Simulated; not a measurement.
# Cost against accuracy in the optics of TePb, part 2 of 2

How far do the settings move the optical read-outs of TePb?

DFT, PBE, plane-wave PAW, default files, scalar-relativistic, independent-particle optical response without local fields.

So far. Step 5 (Scissors of 1.2 eV): ε∞ goes from 29.2 to 19.0, the least direct gap goes from 0.731 to 1.93 eV, the onset goes from 0.965 to 2.05 eV and the main peak goes from 1.91 to 3.11 eV, at about the same cost.

### 6. Scissors of 1.6 eV (continued)

The Im ε has structure finer than the step of the table below, so its rows give means over 0.5 eV, whole bins alone (the curve runs from 0 to 14 eV). Peaks (eV: height): base run 1.90: 98.8; scissors of 1.6 eV 3.50: 98.8.

The runs together. Table of Im ε by photon energy; means over each step:

| photon energy (eV) | base run | scissors of 1.6 eV |
| --- | --- | --- |
| 0.5 | 0.0196 | 0 |
| 1.0 | 2.29 | 0 |
| 1.5 | 31.1 | 0 |
| 2.0 | 80.9 | 0.00183 |
| 2.5 | 30.8 | 1.20 |
| 3.0 | 12.3 | 19.8 |
| 3.5 | 6.09 | 82.0 |
| 4.0 | 3.47 | 38.1 |
| 4.5 | 2.28 | 14.5 |
| 5.0 | 1.80 | 6.93 |
| 5.5 | 2.81 | 3.84 |
| 6.0 | 4.42 | 2.47 |
| 6.5 | 4.89 | 1.81 |
| 7.0 | 4.94 | 2.57 |
| 7.5 | 3.21 | 4.04 |
| 8.0 | 2.15 | 4.80 |
| 8.5 | 1.79 | 5.16 |
| 9.0 | 1.66 | 3.56 |
| 9.5 | 1.87 | 2.29 |
| 10.0 | 1.55 | 1.82 |
| 10.5 | 1.16 | 1.67 |
| 11.0 | 0.946 | 1.80 |
| 11.5 | 0.772 | 1.68 |
| 12.0 | 0.704 | 1.22 |
| 12.5 | 0.626 | 0.986 |
| 13.0 | 0.544 | 0.801 |
| 13.5 | 0.471 | 0.715 |

ε∞ goes from 29.2 to 17.2, the least direct gap goes from 0.731 to 2.33 eV, the onset goes from 0.965 to 2.43 eV and the main peak goes from 1.91 to 3.51 eV, at about the same cost.

### 7. Scissors of 2 eV

Contents of input.yaml:

```yaml
crystal:
  lattice:
    - [0.0, 3.231, 3.231]
    - [3.231, 0.0, 3.231]
    - [3.231, 3.231, 0.0]
  atoms:
    - { symbol: Pb, position: [0.0, 0.0, 0.0] }
    - { symbol: Te, position: [0.5, 0.5, 0.5] }
kpoints:
  mp_grid: { grid: [7, 7, 7] }
scf:
  occupations: { method: fixed }
hamiltonian:
  xc: pbe
  pseudopotentials: { kind: paw }
output:
  optics:
    e_range: [0, 14]
    de: 0.05
    sigma: 0.1
    scissors: 2.0
    nscf_kmesh: { grid: [6, 6, 6] }
    bands: { spectra_wanted_up_to: 14 }
```

Started as:

```sh
> dft run input.yaml --threads 4 --pin off --max-ram 8192MiB --backend cpu --events-out ev --progress --plain --runs-dir out
```

Numbers of over 12 decimals in the logs are rounded to 6 here.

What it wrote:

```text
[...]
Crystal: 2 atoms, lattice volume = 67.459 Å³
Basis set: ecut = 420 eV, 1363 PW (Γ)
Bands: 19, of which v1, the nominal top of the filled ones, is band 15 counted from 1 (14 counted from 0)
[...]
k-points: 20 of 343
[...]
SCF 1 converged in 9 iterations: F = -18887.165654 eV  dr2 = 1.53e-12
[...]
SCF converged after 9 iterations
Free energy (F): -18887.165654 eV
[...]
Fermi energy:    8.599519 eV
[...]
(head of the table of spectra)
# eps_inf(xx yy zz) = 15.651060 15.651060 15.651060
# eps_inf_bands = all
# eps_inf_summed_bands(xx yy zz) = 15.510272 15.510272 15.510272
# eps_inf_completed(xx yy zz) = 15.651060 15.651060 15.651060
# k_sum = mesh_cells
# eps2_relative_error = 0.0021
# eps_inf_relative_error = 0.0038
# f_sum_n_eff(xx yy zz) = 16.296271 16.296271 16.296271 of n_electrons = 30.000000
# f_sum_n_eff_momentum_only(xx yy zz) = 10.525848 10.525848 10.525848
# n_bands = 34
# n_bands_set_by = photon_energy
# valid_up_to_ev = 20.585795
# evaluated_top_ev = 61.300000
# all_electron_strengths = true
# band_completion = completed
# lanczos_steps = 7
# wanted_up_to_ev = 14.000000
# change_inside_cells = 0.0004 (estimated)
```

It took 10 s on 4 threads of Arm Neoverse V1, shared host; peak memory 0.63 GiB.

Read-outs, printed or worked out from the files:

* electronic dielectric constant ε∞, mean over x, y and z (by symmetry where fewer were run): 15.65
* absorption onset, first axis (α over 10⁴ cm⁻¹, or the direct gap if that lies higher): 2.815 eV
* main peak of Im epsilon, first axis: 3.910 eV
* photocurrent from vertical transitions in a film 500 nm thick on a perfect mirror (two passes), AM1.5G, no front reflection, all carriers collected: 3.144 mA/cm²
* least direct gap on the mesh: 2.731 eV
* bands summed: 34
* spectra valid up to: 20.59 eV
* electrons in the f-sum: 16.30

The Im ε has structure finer than the step of the table below, so its rows give means over 0.5 eV, whole bins alone (the curve runs from 0 to 14 eV). Peaks (eV: height): base run 1.90: 98.8; scissors of 2 eV 3.90: 98.7.

The runs together. The Im ε by photon energy; means over each step:

| photon energy (eV) | base run | scissors of 2 eV |
| --- | --- | --- |
| 0.5 | 0.0196 | 0 |
| 1.0 | 2.29 | 0 |
| 1.5 | 31.1 | 0 |
| 2.0 | 80.9 | 0 |
| 2.5 | 30.8 | 0.0196 |
| 3.0 | 12.3 | 2.28 |
| 3.5 | 6.09 | 31.0 |
| 4.0 | 3.47 | 80.9 |
| 4.5 | 2.28 | 30.8 |
| 5.0 | 1.80 | 12.4 |
| 5.5 | 2.81 | 6.10 |
| 6.0 | 4.42 | 3.47 |
| 6.5 | 4.89 | 2.28 |
| 7.0 | 4.94 | 1.80 |
| 7.5 | 3.21 | 2.81 |
| 8.0 | 2.15 | 4.42 |
| 8.5 | 1.79 | 4.89 |
| 9.0 | 1.66 | 4.94 |
| 9.5 | 1.87 | 3.21 |
| 10.0 | 1.55 | 2.15 |
| 10.5 | 1.16 | 1.79 |
| 11.0 | 0.946 | 1.66 |
| 11.5 | 0.772 | 1.87 |
| 12.0 | 0.704 | 1.55 |
| 12.5 | 0.626 | 1.16 |
| 13.0 | 0.544 | 0.946 |
| 13.5 | 0.471 | 0.772 |

ε∞ goes from 29.2 to 15.7, the least direct gap goes from 0.731 to 2.73 eV, the onset goes from 0.965 to 2.81 eV and the main peak goes from 1.91 to 3.91 eV, at about the same cost.

### 8. Cost and result

Times are for 4 threads of Arm Neoverse V1, shared host. The series side by side:

| no. | run | least direct gap on the mesh (eV) | absorption onset, first axis (α over 10⁴ cm⁻¹, or the direct gap if that lies higher) (eV) | electronic dielectric constant ε∞, mean over x, y and z (by symmetry where fewer were run) | main peak of Im epsilon, first axis (eV) | time | memory (GiB) |
| --- | --- | --- | --- | --- | --- | --- | --- |
| 1 | spectrum | 0.7311 | 0.9647 | 29.25 | 1.910 | 11 s | 0.64 |
| 2 | scissors of 0.4 eV | 1.131 | 1.316 | 24.67 | 2.310 | 11 s | 0.64 |
| 3 | scissors of 0.8 eV | 1.531 | 1.680 | 21.44 | 2.710 | 10 s | 0.62 |
| 4 | scissors of 1.2 eV | 1.931 | 2.054 | 19.03 | 3.110 | 11 s | 0.62 |
| 5 | scissors of 1.6 eV | 2.331 | 2.432 | 17.16 | 3.510 | 10 s | 0.62 |
| 6 | scissors of 2 eV | 2.731 | 2.815 | 15.65 | 3.910 | 10 s | 0.63 |

### 9. Results

```
electronic dielectric constant ε∞, mean over x, y and z (by symmetry where fewer were run) (independent particles)                                  : 29.2
absorption onset, first axis (α over 10⁴ cm⁻¹, or the direct gap if that lies higher)                                                               : 0.965 eV
main peak of Im epsilon, first axis                                                                                                                 : 1.91 eV
photocurrent from vertical transitions in a film 500 nm thick on a perfect mirror (two passes), AM1.5G, no front reflection, all carriers collected : 51.0 mA/cm²
```

What this shows: ε∞ moves most in “scissors of 2 eV” (-46 %), “scissors of 1.6 eV” (-41 %) and “scissors of 1.2 eV” (-35 %). The absorption coefficient passes 10⁴ cm⁻¹ at 0.96 eV, in the infrared, so it absorbs across the visible. Across the runs of step 8 the least direct gap on the mesh runs from 0.731 eV (spectrum) to 2.73 eV (scissors of 2 eV). Excitons and phonon-assisted transitions are missing, and so are local fields; PBE gaps are as a rule too small, which pulls the onset down and ε∞ up, while the missing spin-orbit coupling works the other way with such heavy atoms. In the base run ε includes the program's bounded estimate of what the bands above those summed add. Spin-orbit coupling is left out although heavy atoms are present.

[Logs are printed without paths, hosts, clocks, repeated set-up lines and the standing remarks that a program may print on its own settings, such as how far it seeks lower states.]

[Hosts, paths, dates, database ids (printed as entryN), source tags and the programs' standing remarks are cut or masked in the printed files.]
